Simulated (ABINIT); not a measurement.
# MgO (Fm-3m): G0W0 in ABINIT against the bands in the screening

How does the gap of MgO (Fm-3m) converge in the bands in the screening?

Method: PBE and many-body steps on it, plane waves, in ABINIT 10.8.3.

### 1. Set-up

Symmetry: Fm-3m, No. 225, cubic system. The conventional cell has a = 4.194 Å, b = 4.194 Å, c = 4.194 Å, α = 90.00°, β = 90.00°, γ = 90.00°. Mg has 6 O at 2.10 Å nearest. O has 6 Mg at 2.10 Å nearest. Farther neighbours and most contacts between anions are not listed.

Coordinates:

```cif
data_structure
_symmetry_space_group_name_H-M 'P 1'
_symmetry_Int_Tables_number 1
_cell_length_a 2.9656
_cell_length_b 2.9656
_cell_length_c 2.9656
_cell_angle_alpha 60.000
_cell_angle_beta 60.000
_cell_angle_gamma 60.000
_cell_volume 18.44
loop_
_atom_site_label
_atom_site_type_symbol
_atom_site_fract_x
_atom_site_fract_y
_atom_site_fract_z
_atom_site_occupancy
Mg1 Mg 0.00000 0.00000 0.00000 1
O2 O 0.50000 0.50000 0.50000 1
```

The cell and positions are those that the Materials Project relaxed with its own functionals (PBE, PBE+U or r2SCAN), kept fixed.

### 2. Screening, 4×4×4 mesh, 16 bands, screening to 130.6 eV

This step: ABINIT 10.8.3; RPA screening on PBE, plane waves, norm-conserving pseudopotentials.

The RPA dielectric matrix is built and inverted for each q.

run.abi reads:

```
acell 3*1.0 Angstrom
rprim 
  -0.000000000000 2.097001392700 2.097001392700
  2.097001392700 -0.000000000000 2.097001392700
  2.097001392700 2.097001392700 -0.000000000000
ntypat 2
znucl 12 8
natom 2
typat 1 2
xred 
  0.000000000000 0.000000000000 0.000000000000
  0.500000000000 0.500000000000 0.500000000000
pp_dirpath "pseudos"
pseudos "Mg.upf, O.upf"
ecut 38
ngkpt 4 4 4
nshiftk 1
shiftk 0 0 0
kptopt 1
chksymbreak 0
istwfk *1
occopt 1
irdwfk 1
optdriver 3
nband 16
ecuteps 4.8
inclvkb 2
awtr 1
symchi 1
indata_prefix "in"
outdata_prefix "out"
tmpdata_prefix "tmp"
```

Started as:

```console
$ OMP_NUM_THREADS=1 mpirun -n 4 abinit run.abi > log
```

Output:

```text
.Version 10.8.3 of ABINIT. v10.8.2 released Aug 2026.

 Symmetries : space group Fm -3 m (#225); Bravais cF (face-center cubic)
[... echo of the input left out ...]
== DATASET  1 ==================================================================
-   mpi_nproc: 4, omp_nthreads: 1 (-1 if OMP is not activated)

--- !DatasetInfo
iteration_state: {dtset: 1, }
dimensions: {natom: 2, nkpt: 8, mband: 16, nsppol: 1, nspinor: 1, nspden: 1, mpw: 1411, }
cutoff_energies: {ecut:  38.0, pawecutdg:  -1.0, }
electrons: {nelect:   1.60000000E+01, charge:   0.00000000E+00, occopt:   1.00000000E+00, tsmear:   1.00000000E-02, }

 SCREENING: Calculation of the susceptibility and dielectric matrices

 Based on a program developped by R.W. Godby, V. Olevano, G. Onida, and L. Reining.
 Incorporated in ABINIT by V. Olevano, G.-M. Rignanese, and M. Torrent.
.Using double precision arithmetic ; gwpc =  8

[... cell and pseudopotentials left out ...]
--------------------------------------------------------------------------------

 ==== K-mesh for the wavefunctions ====
 Number of points in the irreducible wedge :     8
[... list of points left out ...]
 Together with 48 symmetry operations and time-reversal symmetry
 yields    64 points in the full Brillouin Zone.

 ==== Q-mesh for the screening function ====
 Number of points in the irreducible wedge :     8
[... list of points left out ...]
 Together with 48 symmetry operations and time-reversal symmetry
 yields    64 points in the full Brillouin Zone.

 setmesh: FFT mesh size selected  =    24x   24x   24
          total number of points  =        13824

 vcoul_init : cutoff-mode = AUXILIARY_FUNCTION
 q-points for optical limit:   1
     1)      0.000010    0.000020    0.000030

- screening: taking advantage of time-reversal symmetry
- Maximum band index for partially occupied states nbvw = 8
- Remaining bands to be divided among processors   nbcw = 8
- Number of bands treated by each node ~2

 Number of electrons calculated from density =   16.0000; Expected =   16.0000
 average of density, n =  0.128557
 r_s =    1.2291
 omega_plasma =   34.5863 [eV]

 calculating chi0 at frequencies [eV] :
  1    0.000000E+00    0.000000E+00
  2    0.000000E+00    3.458631E+01

--------------------------------------------------------------------------------
  q-point number  1        q = ( 0.000000, 0.000000, 0.000000) [r.l.u.]
--------------------------------------------------------------------------------
[... chi0 elements left out ...]
 For q-point:  0.000010 0.000020 0.000030
  dielectric constant =   3.1083
  dielectric constant without local fields =   3.2732

  Average fulfillment of the sum rule on Im[epsilon] for q-point    1 :     11.23  [%]
[... wings left out ...]
  q-point number  2        q = ( 0.250000, 0.000000, 0.000000) [r.l.u.]
--------------------------------------------------------------------------------
[... chi0 elements left out ...]
  Average fulfillment of the sum rule on Im[epsilon] for q-point    2 :     30.67  [%]

 [... 6 further q-points ...]
```

Elapsed: 3.9 s, on 4 MPI ranks of Arm Neoverse N1, shared host; peak memory 0.34 GiB; 15 s of CPU time.

Numbers from this step:

```yaml
eps_infinity_with_local_fields_on_this_mesh_along_the_program_s_q_direction: 3.108
the_same_without_local_fields: 3.273
plasma_frequency: 34.59 eV
plane_waves_in_the_screening_matrix: 59
```

Local fields lower ε∞ by 5 %. On a Γ-centred mesh this coarse the value itself is usually too large, while a short band sum pulls it down.

### 3. 16 bands

The self-energy is evaluated for the states that the input lists, and the levels follow from it, in one-shot runs by the linearised quasiparticle equation.

This step: G0W0 on PBE, plane waves, norm-conserving pseudopotentials.

run.abi, as its differences from that of step 2:

```diff
@@ -23,8 +23,15 @@
 irdwfk 1
-optdriver 3
-nband 16
+optdriver 4
+nband 21
+gwcalctyp 0
+ecutsigx 38
+symsigma 1
+nkptgw 1
+kptgw 
+  0.0000000000 0.0000000000 0.0000000000
+bdgw 
+  6 12
 ecuteps 4.8
-inclvkb 2
-awtr 1
-symchi 1
+irdscr 1
+ppmodel 1
 indata_prefix "in"
```

Output:

```text
.Version 10.8.3 of ABINIT. v10.8.2 released Aug 2026.

 Symmetries : space group Fm -3 m (#225); Bravais cF (face-center cubic)
[... echo of the input left out ...]
== DATASET  1 ==================================================================
-   mpi_nproc: 4, omp_nthreads: 1 (-1 if OMP is not activated)

--- !DatasetInfo
iteration_state: {dtset: 1, }
dimensions: {natom: 2, nkpt: 8, mband: 21, nsppol: 1, nspinor: 1, nspden: 1, mpw: 1411, }
cutoff_energies: {ecut:  38.0, pawecutdg:  -1.0, }
electrons: {nelect:   1.60000000E+01, charge:   0.00000000E+00, occopt:   1.00000000E+00, tsmear:   1.00000000E-02, }

 SIGMA: Calculation of the GW corrections

 Based on a program developped by R.W. Godby, V. Olevano, G. Onida, and L. Reining.
 Incorporated in ABINIT by V. Olevano, G.-M. Rignanese, and M. Torrent.
.Using double precision arithmetic ; gwpc =  8

[... cell and pseudopotentials left out ...]
--------------------------------------------------------------------------------

 ==== K-mesh for the wavefunctions ====
 Number of points in the irreducible wedge :     8
[... list of points left out ...]
 Together with 48 symmetry operations and time-reversal symmetry
 yields    64 points in the full Brillouin Zone.

 ==== Q-mesh for screening function ====
 Number of points in the irreducible wedge :     8
[... list of points left out ...]
 Together with 48 symmetry operations and time-reversal symmetry
 yields    64 points in the full Brillouin Zone.

 vcoul_init : cutoff-mode = AUXILIARY_FUNCTION
 q-points for optical limit:   1
     1)      0.000010    0.000020    0.000030
 setmesh: FFT mesh size selected  =    32x   32x   32
          total number of points  =        32768

 Number of electrons calculated from density =   16.0000; Expected =   16.0000
 average of density, n =  0.128557
 r_s =    1.2291
 omega_plasma =   34.5863 [eV]

 === KS Band Gaps ===
  >>>> For spin  1
   Minimum direct gap =   4.8948 [eV], located at k-point      :   0.0000  0.0000  0.0000
   Fundamental gap    =   4.8948 [eV], Top of valence bands at :   0.0000  0.0000  0.0000
                                       Bottom of conduction at :   0.0000  0.0000  0.0000
 SIGMA fundamental parameters:
 PLASMON POLE MODEL  1
 number of plane-waves for SigmaX                 1411
 number of plane-waves for SigmaC and W             59
 number of plane-waves for wavefunctions          1411
 number of bands                                    21
 number of independent spin polarizations            1
 number of spinorial components                      1
 number of k-points in IBZ                           8
 number of q-points in IBZ                           8
 number of symmetry operations                      48
 number of k-points in BZ                           64
 number of q-points in BZ                           64
 number of frequencies for dSigma/dE                 9
 frequency step for dSigma/dE [eV]                0.25
 number of omega for Sigma on real axis              0
 max omega for Sigma on real axis  [eV]           0.00
 zcut for avoiding poles [eV]                     0.10

 EPSILON^-1 parameters (SCR file):
 dimension of the eps^-1 matrix on file             59
 dimension of the eps^-1 matrix used                59
 number of plane-waves for wavefunctions          1411
 number of bands                                    16
 number of q-points in IBZ                           8
 number of frequencies                               2
 number of real frequencies                          1
 number of imag frequencies                          1

 matrix elements of self-energy operator (all in [eV])

 Perturbative Calculation

--- !SelfEnergy_ee
iteration_state: {dtset: 1, }
kpoint     : [   0.000,    0.000,    0.000, ]
spin       : 1
KS_gap     :    4.895
QP_gap     :    7.259
Delta_QP_KS:    2.364
data: !SigmaeeData |
     Band     E0 <VxcDFT>   SigX SigC(E0)      Z dSigC/dE  Sig(E)    E-E0       E
        6   4.841 -20.158 -25.612   4.546   0.804  -0.243 -20.888  -0.731   4.110
        7   4.841 -20.158 -25.612   4.546   0.804  -0.243 -20.888  -0.731   4.110
        8   4.841 -20.158 -25.612   4.546   0.804  -0.243 -20.888  -0.731   4.110
        9   9.736 -13.556  -8.781  -2.864   0.854  -0.171 -11.923   1.633  11.369
       10  20.877  -9.636  -3.703  -3.640   0.862  -0.161  -7.660   1.976  22.853
       11  20.877  -9.636  -3.703  -3.640   0.862  -0.161  -7.660   1.976  22.853
       12  20.877  -9.636  -3.703  -3.640   0.862  -0.161  -7.660   1.976  22.853

== END DATASET(S) ==============================================================
================================================================================

 -outvars: echo values of variables after computation  --------
           etotal      0.0000000000E+00
            nband          21
             nkpt           8
          spgroup         225
 [... the other variables as echoed above ...]

 Calculation completed.
```

Run time: 2.9 s. Hardware: 4 MPI ranks; peak memory 0.1 GiB; 11 s of CPU time.

This step gave:

```
G0W0 gap on the points computed              : 7.259 eV
starting gap on the mesh                     : 4.895 eV
k of the valence top                         : 0, 0, 0
k of the conduction bottom                   : 0, 0, 0
Z at the valence top                         : 0.804
Z at the conduction bottom                   : 0.854
least direct G0W0 gap on the computed points : 7.259 eV
```

The gap on the mesh goes from 4.89 eV to 7.26 eV, a correction of +2.36 eV.

### 4. Screening, 4×4×4 mesh, 21 bands, screening to 130.6 eV

This step: RPA screening on PBE, plane waves, norm-conserving pseudopotentials.

run.abi, as its differences from that of step 3:

```diff
@@ -23,15 +23,8 @@
 irdwfk 1
-optdriver 4
+optdriver 3
 nband 21
-gwcalctyp 0
-ecutsigx 38
-symsigma 1
-nkptgw 1
-kptgw 
-  0.0000000000 0.0000000000 0.0000000000
-bdgw 
-  6 12
 ecuteps 4.8
-irdscr 1
-ppmodel 1
+inclvkb 2
+awtr 1
+symchi 1
 indata_prefix "in"
```

Output:

```text
.Version 10.8.3 of ABINIT. v10.8.2 released Aug 2026.

 Symmetries : space group Fm -3 m (#225); Bravais cF (face-center cubic)
[... echo of the input left out ...]
== DATASET  1 ==================================================================
-   mpi_nproc: 4, omp_nthreads: 1 (-1 if OMP is not activated)

--- !DatasetInfo
iteration_state: {dtset: 1, }
dimensions: {natom: 2, nkpt: 8, mband: 21, nsppol: 1, nspinor: 1, nspden: 1, mpw: 1411, }
cutoff_energies: {ecut:  38.0, pawecutdg:  -1.0, }
electrons: {nelect:   1.60000000E+01, charge:   0.00000000E+00, occopt:   1.00000000E+00, tsmear:   1.00000000E-02, }

 SCREENING: Calculation of the susceptibility and dielectric matrices

 Based on a program developped by R.W. Godby, V. Olevano, G. Onida, and L. Reining.
 Incorporated in ABINIT by V. Olevano, G.-M. Rignanese, and M. Torrent.
.Using double precision arithmetic ; gwpc =  8

[... cell and pseudopotentials left out ...]
--------------------------------------------------------------------------------

 ==== K-mesh for the wavefunctions ====
 Number of points in the irreducible wedge :     8
[... list of points left out ...]
 Together with 48 symmetry operations and time-reversal symmetry
 yields    64 points in the full Brillouin Zone.

 ==== Q-mesh for the screening function ====
 Number of points in the irreducible wedge :     8
[... list of points left out ...]
 Together with 48 symmetry operations and time-reversal symmetry
 yields    64 points in the full Brillouin Zone.

 setmesh: FFT mesh size selected  =    24x   24x   24
          total number of points  =        13824

 vcoul_init : cutoff-mode = AUXILIARY_FUNCTION
 q-points for optical limit:   1
     1)      0.000010    0.000020    0.000030

- screening: taking advantage of time-reversal symmetry
- Maximum band index for partially occupied states nbvw = 8
- Remaining bands to be divided among processors   nbcw = 13
- Number of bands treated by each node ~3

 Number of electrons calculated from density =   16.0000; Expected =   16.0000
 average of density, n =  0.128557
 r_s =    1.2291
 omega_plasma =   34.5863 [eV]

 calculating chi0 at frequencies [eV] :
  1    0.000000E+00    0.000000E+00
  2    0.000000E+00    3.458631E+01

--------------------------------------------------------------------------------
  q-point number  1        q = ( 0.000000, 0.000000, 0.000000) [r.l.u.]
--------------------------------------------------------------------------------
[... chi0 elements left out ...]
 For q-point:  0.000010 0.000020 0.000030
  dielectric constant =   3.1408
  dielectric constant without local fields =   3.3317

  Average fulfillment of the sum rule on Im[epsilon] for q-point    1 :     19.41  [%]
[... wings left out ...]
  q-point number  2        q = ( 0.250000, 0.000000, 0.000000) [r.l.u.]
--------------------------------------------------------------------------------
[... chi0 elements left out ...]
  Average fulfillment of the sum rule on Im[epsilon] for q-point    2 :     39.94  [%]

 [... 6 further q-points ...]
```

Wall time 5.1 s (4 MPI ranks); peak memory 0.35 GiB; 20 s of CPU time.

This step gave:

```
ε∞ with local fields, on this mesh, along the program's q direction : 3.141
the same without local fields                                       : 3.332
plasma frequency                                                    : 34.59 eV
plane waves in the screening matrix                                 : 59
```

(Part 1 of 2 ends here.)

[Paths, hosts, dates, memory and timing lines, banners, echoed tables and standing remarks are left out of the program output.]

[Logs are printed without paths, hosts, clocks, repeated set-up lines and the standing remarks that a program may print on its own settings, such as how far it seeks lower states.]

[Runs of the session that timed out or met a known fault of the program may be left out.]

[Hosts, paths, dates, database ids (printed as entryN), source tags and the programs' standing remarks are cut or masked in the printed files.]

[G0W0 gaps are taken among the corrected bands and points alone; a level outside them can change the order at an edge.]

[Where the unnamed code stands beside ABINIT at settings called matched, ABINIT's density can come from a denser mesh and the files from another edition; pairs whose starting gaps differed by over 0.03 eV were left out, so agreement reads better than it is.]
